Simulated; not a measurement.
**CdSe (P6_3mc): H_i (antibonding, by Se), q = 0**

Wanted: the geometry of H_i (antibonding, by Se) at charge 0 in CdSe (P6_3mc), and the states that it brings. We take a cell of 72 host atoms with 1 H put in.

Main program and level: unnamed code; plane-wave PAW DFT, r2SCAN and PBEsol; relaxation and single points of a defect supercell.

### 1. The starting structure

The cell holds 73 atoms: 36 Cd, 36 Se and 1 H. Cell: a = 13.023 Å, b = 13.023 Å, c = 14.159 Å, α = 90.0°, β = 90.0°, γ = 120.0°. It derives from CdSe (space group P6_3mc). Nearest the centre at fractional (0.618, 0.569, 0.403): H73 at 0.00 Å, Se36 at 1.49 Å, Cd37 at 2.57 Å, Cd61 at 2.57 Å, Cd34 at 2.58 Å, Se44 at 3.24 Å, Se68 at 3.24 Å, Se35 at 3.74 Å.

The host's dielectric constants go in as inputs: (8.02, 8.02, 8.09) for the electrons alone, (11.43, 11.43, 12.09) with the ions, computed on the host (DFPT, PBEsol, on the r2SCAN cell), and a cell off the functional's own equilibrium shifts the ionic part.

The cell's shortest repeat is 13.0 Å.

Spin is on, and the cell's moment is fixed at 1 μB.

### 2. Relaxing the atoms, r2SCAN

Each atom starts 0.05 Å or so off its site in a random direction: a symmetric start keeps its symmetry, and would miss off-centre moves and Jahn–Teller distortions. Forces are taken at one point at (¼, ¼, ¼). The electron count is odd, so at least one spin is unpaired; this run locks the moment at 1 μB.

q0_M1.relax/input.yaml

```yaml
crystal:
  lattice:
    - [13.02269577, 0.0, 0.0]
    - [-6.51134789, 11.27798537, 0.0]
    - [0.0, 0.0, 14.15932736]
  atoms:
    - { symbol: Cd, position: [0.11111111, 0.22222222, 2.861e-05] }
    - { symbol: Cd, position: [0.22222222, 0.11111111, 0.25002861] }
    - { symbol: Se, position: [0.11111111, 0.22222222, 0.18797139] }
    - { symbol: Se, position: [0.22222222, 0.11111111, 0.43797139] }
    - { symbol: Cd, position: [0.11111111, 0.22222222, 0.50002861] }
    - { symbol: Cd, position: [0.22222222, 0.11111111, 0.75002861] }
    - { symbol: Se, position: [0.11111111, 0.22222222, 0.68797139] }
    - { symbol: Se, position: [0.22222222, 0.11111111, 0.93797139] }
    - { symbol: Cd, position: [0.11111111, 0.55555556, 2.861e-05] }
    - { symbol: Cd, position: [0.22222222, 0.44444444, 0.25002861] }
    - { symbol: Se, position: [0.11111111, 0.55555556, 0.18797139] }
    - { symbol: Se, position: [0.22222222, 0.44444444, 0.43797139] }
    - { symbol: Cd, position: [0.11111111, 0.55555556, 0.50002861] }
    - { symbol: Cd, position: [0.22222222, 0.44444444, 0.75002861] }
    - { symbol: Se, position: [0.11111111, 0.55555556, 0.68797139] }
    - { symbol: Se, position: [0.22222222, 0.44444444, 0.93797139] }
    - { symbol: Cd, position: [0.11111111, 0.88888889, 2.861e-05] }
    - { symbol: Cd, position: [0.22222222, 0.77777778, 0.25002861] }
    - { symbol: Se, position: [0.11111111, 0.88888889, 0.18797139] }
    - { symbol: Se, position: [0.22222222, 0.77777778, 0.43797139] }
    - { symbol: Cd, position: [0.11111111, 0.88888889, 0.50002861] }
    - { symbol: Cd, position: [0.22222222, 0.77777778, 0.75002861] }
    - { symbol: Se, position: [0.11111111, 0.88888889, 0.68797139] }
    - { symbol: Se, position: [0.22222222, 0.77777778, 0.93797139] }
    - { symbol: Cd, position: [0.44444444, 0.22222222, 2.861e-05] }
    - { symbol: Cd, position: [0.55555556, 0.11111111, 0.25002861] }
    - { symbol: Se, position: [0.44444444, 0.22222222, 0.18797139] }
    - { symbol: Se, position: [0.55555556, 0.11111111, 0.43797139] }
    - { symbol: Cd, position: [0.44444444, 0.22222222, 0.50002861] }
    - { symbol: Cd, position: [0.55555556, 0.11111111, 0.75002861] }
    - { symbol: Se, position: [0.44444444, 0.22222222, 0.68797139] }
    - { symbol: Se, position: [0.55555556, 0.11111111, 0.93797139] }
    - { symbol: Cd, position: [0.44444444, 0.55555556, 2.861e-05] }
    - { symbol: Cd, position: [0.55555556, 0.44444444, 0.25002861] }
    - { symbol: Se, position: [0.44444444, 0.55555556, 0.18797139] }
    - { symbol: Se, position: [0.55555556, 0.44444444, 0.43797139] }
    - { symbol: Cd, position: [0.44444444, 0.55555556, 0.50002861] }
    - { symbol: Cd, position: [0.55555556, 0.44444444, 0.75002861] }
    - { symbol: Se, position: [0.44444444, 0.55555556, 0.68797139] }
    - { symbol: Se, position: [0.55555556, 0.44444444, 0.93797139] }
    - { symbol: Cd, position: [0.44444444, 0.88888889, 2.861e-05] }
    - { symbol: Cd, position: [0.55555556, 0.77777778, 0.25002861] }
    - { symbol: Se, position: [0.44444444, 0.88888889, 0.18797139] }
    - { symbol: Se, position: [0.55555556, 0.77777778, 0.43797139] }
    - { symbol: Cd, position: [0.44444444, 0.88888889, 0.50002861] }
    - { symbol: Cd, position: [0.55555556, 0.77777778, 0.75002861] }
    - { symbol: Se, position: [0.44444444, 0.88888889, 0.68797139] }
    - { symbol: Se, position: [0.55555556, 0.77777778, 0.93797139] }
    - { symbol: Cd, position: [0.77777778, 0.22222222, 2.861e-05] }
    - { symbol: Cd, position: [0.88888889, 0.11111111, 0.25002861] }
    - { symbol: Se, position: [0.77777778, 0.22222222, 0.18797139] }
    - { symbol: Se, position: [0.88888889, 0.11111111, 0.43797139] }
    - { symbol: Cd, position: [0.77777778, 0.22222222, 0.50002861] }
    - { symbol: Cd, position: [0.88888889, 0.11111111, 0.75002861] }
    - { symbol: Se, position: [0.77777778, 0.22222222, 0.68797139] }
    - { symbol: Se, position: [0.88888889, 0.11111111, 0.93797139] }
    - { symbol: Cd, position: [0.77777778, 0.55555556, 2.861e-05] }
    - { symbol: Cd, position: [0.88888889, 0.44444444, 0.25002861] }
    - { symbol: Se, position: [0.77777778, 0.55555556, 0.18797139] }
    - { symbol: Se, position: [0.88888889, 0.44444444, 0.43797139] }
    - { symbol: Cd, position: [0.77777778, 0.55555556, 0.50002861] }
    - { symbol: Cd, position: [0.88888889, 0.44444444, 0.75002861] }
    - { symbol: Se, position: [0.77777778, 0.55555556, 0.68797139] }
    - { symbol: Se, position: [0.88888889, 0.44444444, 0.93797139] }
    - { symbol: Cd, position: [0.77777778, 0.88888889, 2.861e-05] }
    - { symbol: Cd, position: [0.88888889, 0.77777778, 0.25002861] }
    - { symbol: Se, position: [0.77777778, 0.88888889, 0.18797139] }
    - { symbol: Se, position: [0.88888889, 0.77777778, 0.43797139] }
    - { symbol: Cd, position: [0.77777778, 0.88888889, 0.50002861] }
    - { symbol: Cd, position: [0.88888889, 0.77777778, 0.75002861] }
    - { symbol: Se, position: [0.77777778, 0.88888889, 0.68797139] }
    - { symbol: Se, position: [0.88888889, 0.77777778, 0.93797139] }
    - { symbol: H, position: [0.618019, 0.569372, 0.403009] }
  host:
    repeats: [3, 3, 2]
    atoms:
      - { symbol: Cd, position: [0.33333333, 0.66666667, 5.722e-05] }
      - { symbol: Cd, position: [0.66666667, 0.33333333, 0.50005722] }
      - { symbol: Se, position: [0.33333333, 0.66666667, 0.37594278] }
      - { symbol: Se, position: [0.66666667, 0.33333333, 0.87594278] }
basis:
  ecutwfc: 500
  xc_grid: 2
hamiltonian:
  xc: r2scan
  pseudopotentials: { kind: paw, paw: { folder: soft_1 } }
kpoints:
  mp_grid: { grid: [1, 1, 1], shift: [0.25, 0.25, 0.25] }
magnetization:
  spin_polarized: true
  initial_magnetization: 1
  spin_locking: { lock_magnetization: hard }
scf:
  occupations: { method: fixed }
  max_iter: 60
output:
  forces: true
  charged_corrections:
    epsilon: [8.02, 8.02, 8.09]
    static_epsilon: [11.43, 11.43, 12.09]
    defect_position: [0.618019, 0.569372, 0.403009]
relax:
  f_tol: 0.02
  max_steps: 80
  random_displacement: { amplitude: 0.05, seed: 2562 }
checkpoint:
  write: "../q0_M1.relax.run"
  compress: false
  write_wavefunctions: true
  write_every: 100000
```

On the command line:

```sh
$ dft run input.yaml --threads 6 --pin off --max-ram 37683MiB --backend cuda --events-out ev --progress --plain --runs-dir out
```

Numbers of over 12 decimals in the logs are rounded to 6 here.

The program printed:

```text
[... repeated set-up lines and file paths are left out, and long positions are rounded to six places ...]
Warning: This run holds its total moment fixed (magnetization.spin_locking.lock_magnetization: hard) and mixes its density by anderson or broyden (scf.mixing.algorithm, typed or taken by auto). [...]
Engine: dft, x86_64-unknown-linux-gnu
Pseudopotentials: kind: paw
Pseudopotential: Cd, paw, valence charge 20, recommended cutoff 500 eV (meta_gga), soft_1/Cd.paw
Pseudopotential: Se, paw, valence charge 16, recommended cutoff 500 eV (meta_gga), soft_1/Se.paw
Pseudopotential: H, paw, valence charge 1, recommended cutoff 500 eV (meta_gga), soft_1/H.paw
Functional definition: r2SCAN
  parameter k0 = 0.174
  parameter k1 = 0.065
  parameter a1 = 4.9479
  exchange = r2scan_x(k0 = k0, k1 = k1, a1 = a1)
  correlation = r2scan_c
device memory: the entry about to start is reckoned to put 18.2 GiB on a device that reports 78.0 GiB free
GPU FFT provider: cuFFT
GPU libraries: cuBLAS 13.8.2, cuFFT 12.4.0, cuSOLVER 12.3.4
Crystal: 73 atoms, lattice volume = 2079.577 Å³
Basis set: ecut = 500 eV, 52785 PW (Γ), exchange–correlation on 192×192×216 points (8 copies of the dense FFT grid, shifted against one another)
Bands: 779, of which v1, the nominal top of the filled ones, is band 649 counted from 1 (648 counted from 0)
Symmetry: 1 space group operations
k-points: 1
Non-local potential: Cd, projectors of the file, l = 0: 3, l = 1: 2, l = 2: 2, l = 3: 1
Non-local potential: Se, projectors of the file, l = 0: 2, l = 1: 2, l = 2: 3, l = 3: 1
Non-local potential: H, projectors of the file, l = 0: 2, l = 1: 1
PAW form: soft (Blöchl's): semilocal exchange-correlation on the pseudo side does not see the compensation charge
PAW frozen core: Cd, regenerated for the run's functional (the file was generated under x = pbe(κ = 0.804, μ = 0.219515), c = pbe(β = 0.066725))
PAW frozen core: Se, regenerated for the run's functional (the file was generated under x = pbe(κ = 0.804, μ = 0.219515), c = pbe(β = 0.066725))
PAW one-centre angular grid: Cd, 590 points (default); XC on 160 Gauss nodes
PAW one-centre angular grid: Se, 590 points (default); XC on 160 Gauss nodes
PAW one-centre angular grid: H, 302 points (default); XC on 160 Gauss nodes
Initial density: superposition of atomic densities (chi_scale 0.1, normalization cell, long waves kept (reshape's long-wave potential 0.03 eV rms))
Starting moments: Σ|m| = 1 μB on 73 of 73 sites
Initial wavefunctions: pseudopotential atomic-orbital guess
GPU buffer pool allocated for 995328 grid points (all kernels)
GPU transforms: local potential and band sums: pruned to the plane-wave sphere, on 96×96×108
Functional: x = r2scan, c = r2scan; τ floored in thin density (d = 2e-4 eV/Å³)
SCF iter   1: F=—  HF=-494952.844512 eV  |F-HF|=—  |Δ(HF+E_count)|=         —  Δρ=2.57e-2 (↑2.57e-2 ↓2.57e-2)  dr2=5.02e1  dr2_τ=2.58e-2  dr2_m=2.20e-2  M=1.000 μB ∫|m|=1.014 μB  β_m=1.20  ethr=3.10e-3  ⟨swp⟩=5.0  Hψ=4264  notcnv=0  defer=254
preconditioner: auto → Resta (q_TF=auto, 2.522 Å⁻¹)  ε∞=3.5  [insulator: Δε(μ)=0.237 eV  Ē_g=13.173 eV  n_scr=562 (ndim 8)  ℏωp=20.7 eV  f_vac=0.171  ε∞_Penn≈3.5]
spin=Collinear: Resta preconditioning applied to the charge; magnetization (m = ρ↑ − ρ↓) channel mixes plain (no charge-response kernel on spin).
SCF iter   2: F=—  HF=-494942.520226 eV  |F-HF|=—  |Δ(HF+E_count)|=    1.03e1  Δρ=1.57e-2 (↑1.57e-2 ↓1.57e-2)  dr2=1.72e1  dr2_τ=1.63e-1  dr2_m=1.36e-2  M=1.000 μB ∫|m|=1.080 μB  β_m=1.20  ethr=3.10e-3  ⟨swp⟩=3.0  Hψ=2317  notcnv=0  defer=253  κ⁻¹=1.0e0(r=1)
SCF iter   3: F=—  HF=-494938.550883 eV  |F-HF|=—  |Δ(HF+E_count)|=    3.97e0  Δρ=6.42e-3 (↑6.42e-3 ↓6.21e-3)  dr2=1.91e0  dr2_τ=1.14e-2  dr2_m=5.01e-3  M=1.000 μB ∫|m|=1.217 μB  β_m=1.20  ethr=1.33e-3  ⟨swp⟩=3.5  Hψ=2077  notcnv=0  defer=256  κ⁻¹=2.7e-2(r=2)
SCF iter   4: F=—  HF=-494938.416906 eV  |F-HF|=—  |Δ(HF+E_count)|=   1.34e-1  Δρ=3.43e-3 (↑3.19e-3 ↓3.43e-3)  dr2=5.81e-1  dr2_τ=2.55e-3  dr2_m=3.25e-3  M=1.000 μB ∫|m|=1.155 μB  β_m=1.20  ethr=1.47e-4  ⟨swp⟩=2.0  Hψ=2385  notcnv=0  defer=257  κ⁻¹=9.3e-3(r=3)
SCF iter   5: F=—  HF=-494938.470733 eV  |F-HF|=—  |Δ(HF+E_count)|=   5.38e-2  Δρ=7.98e-4 (↑7.98e-4 ↓6.97e-4)  dr2=7.46e-2  dr2_τ=2.05e-4  dr2_m=2.35e-3  M=1.000 μB ∫|m|=1.137 μB  β_m=1.20  ethr=4.48e-5  ⟨swp⟩=3.0  Hψ=2432  notcnv=0  defer=257  κ⁻¹=1.4e-3(r=4)
SCF iter   6: F=—  HF=-494938.486108 eV  |F-HF|=—  |Δ(HF+E_count)|=   1.54e-2  Δρ=4.53e-4 (↑4.44e-4 ↓4.53e-4)  dr2=2.55e-2  dr2_τ=6.87e-5  dr2_m=3.45e-4  M=1.000 μB ∫|m|=1.142 μB  β_m=1.20  ethr=5.75e-6  ⟨swp⟩=3.5  Hψ=2070  notcnv=0  defer=257  κ⁻¹=7.4e-4(r=5)
SCF iter   7: F=—  HF=-494938.481890 eV  |F-HF|=—  |Δ(HF+E_count)|=   4.22e-3  Δρ=3.12e-4 (↑3.12e-4 ↓2.57e-4)  dr2=7.24e-3  dr2_τ=2.49e-5  dr2_m=2.14e-4  M=1.000 μB ∫|m|=1.142 μB  β_m=1.20  ethr=1.97e-6  ⟨swp⟩=2.5  Hψ=2174  notcnv=0  defer=257  κ⁻¹=7.0e-5(r=6)
SCF iter   8: F=—  HF=-494938.495471 eV  |F-HF|=—  |Δ(HF+E_count)|=   1.36e-2  Δρ=2.13e-4 (↑2.13e-4 ↓2.09e-4)  dr2=3.37e-3  dr2_τ=1.28e-5  dr2_m=3.84e-6  M=1.000 μB ∫|m|=1.141 μB  β_m=1.20  ethr=5.58e-7  ⟨swp⟩=3.0  Hψ=2642  notcnv=0  defer=257  κ⁻¹=2.9e-5(r=7)
[...]
relax step   5: F+E_penalty+E_count = -494939.50268620 eV  Δ(F+E_penalty+E_count) = -8.157e-3 eV  max|allowed force component| = 9.047e-2 eV/Å  Δτ_max = 0.0643 Å  (9 SCF iters, dr2 threshold 2.78e-6 eV, accepted)
relax step   6: F+E_penalty+E_count = -494939.50354234 eV  Δ(F+E_penalty+E_count) = -8.561e-4 eV  max|allowed force component| = 1.776e-1 eV/Å  Δτ_max = 0.0757 Å  (8 SCF iters, dr2 threshold 3.46e-6 eV, accepted)
relax step   7: F+E_penalty+E_count = -494939.50733488 eV  Δ(F+E_penalty+E_count) = -3.793e-3 eV  max|allowed force component| = 5.352e-2 eV/Å  Δτ_max = 0.0317 Å  (7 SCF iters, dr2 threshold 1.34e-5 eV, accepted)
relax step   8: F+E_penalty+E_count = -494939.50601480 eV  Δ(F+E_penalty+E_count) = +1.320e-3 eV  max|allowed force component| = 4.162e-2 eV/Å  Δτ_max = 0.0745 Å  (10 SCF iters, rejected (line search))
[...]
relax step   9: F+E_penalty+E_count = -494939.50787988 eV  Δ(F+E_penalty+E_count) = -5.450e-4 eV  max|allowed force component| = 4.974e-3 eV/Å  Δτ_max = 0.0145 Å  (10 SCF iters, accepted)
NSCF: frozen V_eff on 1 k-points
the band table was solved once a step of the walk had ended and its energy, with any forces and stress, was formed, with the checks that follow a solve (6009 applications of the Hamiltonian). They found nothing against the state; [...]
iter 1 solved again at ethr=1.50e-12 eV; its pass at ethr=3.10e-3 eV (dr2=1.94e-8 eV) is discarded
SCF iter   1: F=—  HF=-494939.507880 eV  |F-HF|=—  |Δ(HF+E_count)|=         —  Δρ=6.04e-7 (↑5.99e-7 ↓6.04e-7)  dr2=1.93e-8  dr2_τ=1.41e-10  dr2_m=4.37e-10  M=1.000 μB ∫|m|=1.163 μB  β_m=1.20  ethr=1.50e-12  ⟨swp⟩=2.0  Hψ=5619  notcnv=0
SCF iter   2: F=-494939.507880 eV  HF=-494939.507880 eV  |F-HF|=5.53e-9  |Δ(HF+E_count)|=  8.73e-10  Δρ=4.39e-7 (↑4.34e-7 ↓4.39e-7)  dr2=1.19e-8  dr2_τ=5.81e-11  dr2_m=4.19e-11  M=1.000 μB ∫|m|=1.163 μB  ethr=1.49e-12  ⟨swp⟩=3.0  Hψ=3405  notcnv=0
SCF 10 converged in 2 iterations: F = -494939.507880 eV  dr2 = 1.19e-8
NSCF: frozen V_eff on 1 k-points
the band table was solved once a step of the walk had ended and its energy, with any forces and stress, was formed, with the checks that follow a solve (4813 applications of the Hamiltonian). They found nothing against the state; [...]
SCF converged after 2 iterations
Stability not checked: this state was not tested for a lower state beside it, because the mixer in use, unlike msr1, does not test its closes by its own steps (another_mixer; see scf.mixing.algorithm and scf.lower_state_search)
Magnetization: 1.0000 μB (649.0000 up, 648.0000 down)
Absolute magnetization: 1.1735 μB (∫|ρ↑−ρ↓|, with the PAW one-centre terms)
Spin contamination: 0.0069 ħ² per cell (⟨S²⟩ above its minimum at these occupations)
Per-site moments (μB) at R_I (Å): [(0.000447544, 1.092966), (0.000614289, 1.090700), (0.0013356, 1.092118), [... 70 left out ...]
Free energy (F): -494939.507880 eV
Harris-Foulkes:  -494939.507880 eV  (|F-HF|=5.53e-9)
Internal energy: -494939.507880 eV  (E = F + TS)
E sigma→0 (E₀):  -494939.507880 eV
Fermi energy:    8.298734 (↑ 8.298734, ↓ 6.426462) eV
--- Per-component energies (eV) ---
  E_band       = -34037.798136
  E_kinetic    = 19868.178661
  E_local      = -241189.614658  (includes V_loc(G=0)·N_el)
  E_nonlocal   = -8370.620341
  E_hartree    = 117164.799088
  E_xc         = -8263.884922
  E_vxc        = -11304.526234  (∫ρ·V_xc dr)
  E_paw        = -225498.503623  (= ΣΔE_a)
  E_vpaw       = -28080.932959  (= ΣTr[D̂ρ^β])
  E_aug_tail   = 0.000130  (compensation charges beyond the density's cutoff)
  E_vtau       = 710.119065  (kinetic-family band-sum trace: ∫τ·v_τ [+ j·A + Jᵃ·Aᵃ] dr)
  E_ewald      = -148565.999324
  E_core_change = -83.862891  (= ΣΔE_core)
  E_smearing   = -0.000000  (= −TS)
  E_closure    = 0.000000  (closes the sum)
  Σ components = -494939.507880   (vs F -494939.507880, Δ=0.00e0)
--- Forces (eV/Å), atoms counted from 1 ---
  atom   1  Cd     0.00025422    -0.00040814     0.00044870
  atom   2  Cd     0.00065071    -0.00061887     0.00003696
  [... 31 atoms left out ...]
  atom  34  Cd    -0.00105851    -0.00031575    -0.00238222
  atom  35  Se     0.00122903    -0.00085601     0.00277820
  atom  36  Se    -0.00499535     0.00145063     0.00192904
  atom  37  Cd     0.00135772     0.00114396    -0.00306024
  [... 6 atoms left out ...]
  atom  44  Se     0.00220989    -0.00238150    -0.00120232
  [... 14 atoms left out ...]
  atom  59  Se     0.00027572    -0.00078296     0.00046262
  [... 1 atom left out ...]
  atom  61  Cd     0.00383118     0.00079165     0.00274706
  [... 6 atoms left out ...]
  atom  68  Se    -0.00070481    -0.00171702    -0.00028097
  atom  69  Cd    -0.00069207     0.00071705    -0.00015629
  [... 3 atoms left out ...]
  atom  73  H     -0.00052580     0.00118661    -0.00131107
  max |Σ_I F_I| component: 6.70e-3 eV/Å
--- Band table (eV) ---
  k-point 0 ↑: bands = ["-97.8323", "-97.8170", "-97.8051", "-97.7285", [... 771 left out ...] "15.0134", "15.0498", "15.0805", "15.1232"]
  k-point 0 ↓: bands = ["-97.8315", "-97.8164", "-97.8045", "-97.7283", [... 771 left out ...] "15.0273", "15.0597", "15.1005", "15.1329"]
--- Relaxed structure (9 steps of the walk, 8 accepted, 0 SCFs on fresh bases) ---
  F+E_penalty+E_count = -494939.50787988 eV   max|allowed force component| = 4.974e-3 eV/Å
  atoms:
    - { symbol: Cd, position: [0.109017, 0.220514, 0.000980] }
    - { symbol: Cd, position: [0.218828, 0.106728, 0.252384] }
    [... 31 atoms left out ...]
    - { symbol: Cd, position: [0.552911, 0.435861, 0.231562] }
    - { symbol: Se, position: [0.442029, 0.552765, 0.186249] }
    - { symbol: Se, position: [0.576548, 0.488867, 0.420886] }
    - { symbol: Cd, position: [0.435982, 0.561728, 0.505299] }
    [... 6 atoms left out ...]
    - { symbol: Se, position: [0.554525, 0.781930, 0.440500] }
    [... 14 atoms left out ...]
    - { symbol: Se, position: [0.779998, 0.554171, 0.186653] }
    [... 1 atom left out ...]
    - { symbol: Cd, position: [0.788662, 0.560812, 0.504286] }
    [... 6 atoms left out ...]
    - { symbol: Se, position: [0.895508, 0.782223, 0.441174] }
    - { symbol: Cd, position: [0.777490, 0.887785, 0.500486] }
    [... 3 atoms left out ...]
    - { symbol: H, position: [0.635468, 0.613996, 0.373249] }
```

The job ended after 67 s (1 × NVIDIA H100 80GB HBM3 with 6 threads of AMD EPYC 7R13 (Zen 3), shared host; peak memory 6.7 GiB; 2 min of CPU time).

The steps of the relaxation:

```csv
step,energy less that of the first step (eV),largest force component (eV/Å)
1,0.0000,1.8137
2,-0.8306,0.4033
3,-0.9466,0.1529
4,-0.9980,0.1390
5,-1.0061,0.0905
6,-1.0070,0.1776
7,-1.0108,0.0535
8,-1.0095,0.0416
9,-1.0113,0.0050
```

Relaxation step 8 was tried and not accepted.

The atoms that moved most (Å, from the sites as typed, ahead of the random displacement, the mean shift of all atoms taken out):

```csv
atom,dx,dy,dz,length
H73,-0.067,0.505,-0.425,0.663
Se36,-0.019,0.503,-0.245,0.560
Cd34,0.018,-0.095,-0.265,0.282
Cd29,0.003,0.227,0.000,0.227
Cd37,-0.154,0.072,0.071,0.184
Cd61,0.104,0.061,0.057,0.134
Se27,0.010,-0.111,-0.014,0.112
Cd21,0.043,0.078,0.016,0.090
```

The largest force component ends at 0.0050 eV/Å, within the tolerance of 0.02 eV/Å. The energy fell by 1.01 eV, counted from the randomly displaced start.

Neighbours of H73 at the end:

```csv
atom,distance (Å)
Se36,1.565
Cd34,2.840
Cd37,2.990
Se44,3.018
Cd61,3.047
Se68,3.126
Cd42,3.231
Cd66,3.348
```

[end of part 1 of 2]

[Logs are printed without paths, hosts, clocks, repeated set-up lines and the standing remarks that a program may print on its own settings, such as how far it seeks lower states.]

[Hosts, paths, dates, database ids (printed as entryN), source tags and the programs' standing remarks are cut or masked in the printed files.]

[A defect's name tells the site on which it was built; relaxed atoms can leave that site.]

[For some hosts the program warned that the k-mesh of the response run may be too coarse for force constants and the static dielectric constant; such warnings are not shown here.]
